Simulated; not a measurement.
System: Nickel, space group Fm-3m.

```xyz
1
Lattice="0.0000 1.7619 1.7619 1.7619 0.0000 1.7619 1.7619 1.7619 0.0000" Properties=species:S:1:pos:R:3 pbc="T T T"
Ni    0.0000    0.0000    0.0000
```

Level of theory: PBE; plane-wave spin-polarised DFT, collinear, PAW, exchange couplings from one run's states; PAW set soft_1. Settings: cutoff 420 eV, 16×16×16 k-mesh, Fermi-Dirac occupations, smearing width 0.05 eV, search for lower states off, 16×16×16 mesh for the sums, bands up to c18, PAW set soft 1, starting moments 0.6 μB. The run is spin-polarised. Functional: PBE. Couplings at constrained moments. The cell is a database entry; whether it is the phase that this substance takes at low temperature was not checked, so the results belong to this structure alone. The program's own search for lower states was off in the run that this rests on.

Adiabatic magnons with no anisotropy gap and no damping.

**Question.** What does the calculation give for the magnon branches?

Without anisotropy a common turn of all spins costs nothing, so the lowest branch starts at zero at Γ. On this path the spectrum ends at 678 meV (between X and U). No branch goes negative on this path.

The magnon branches at the labelled points (meV):

| point | branch 1 |
| --- | --- |
| Γ | 0.0 |
| 0.55 of the way | 452.7 |
| X | 677.9 |
| 0.45 of the way | 671.8 |
| U | 612.9 |
| 0.45 of the way | 566.7 |
| K | 612.9 |
| 0.45 of the way | 381.7 |
| Γ | 0.0 |
| 0.45 of the way | 257.4 |
| L | 463.1 |
| 0.55 of the way | 544.1 |
| W | 558.0 |

The magnon branches as a text plot (rows in meV):

```
  663.9 |         ******
  635.6 |               *         *
  607.4 |        *       ***   *** *
  579.1 |                   ***
  550.9 |                           *                        ****
  522.6 |       *                                           *
  494.4 |                                                  *
  466.1 |      *                     *                 ****
  437.9 |                                             *
  409.6 |                                            *
  381.4 |                             *
  353.1 |     *                                     *
  324.9 |                              **          *
  296.6 |
  268.4 |                                         *
  240.1 |    *                           *
  211.9 |
  183.6 |                                        *
  155.4 |   *                             *
  127.1 |                                       *
   98.9 |
   70.6 |  *                               *   *
   42.4 |                                   *
   14.1 |**                                  **
         Γ           X   U      K            Γ          L       W
```

Run time: 45 s on 4 threads of Intel Xeon Platinum 8488C (Sapphire Rapids), shared host (SCF, exchange couplings and bands, from a saved state, PBE, spin-polarised, Ni, 1 atom, k-mesh 16×16×16, cutoff 420 eV). The earlier runs whose files it reads are not counted.

[Logs and program files are shortened in this print: banners, set-up blocks, solver, clock and traceback lines can be left out without a mark of their own.]

[Logs are printed without paths, hosts, clocks, repeated set-up lines and the standing remarks that a program may print on its own settings, such as how far it seeks lower states.]

[Hosts, paths, dates, database ids (printed as entryN), source tags and the programs' standing remarks are cut or masked in the printed files.]

[Where a cell is said to come from a database of computed structures, the database is the Materials Project.]
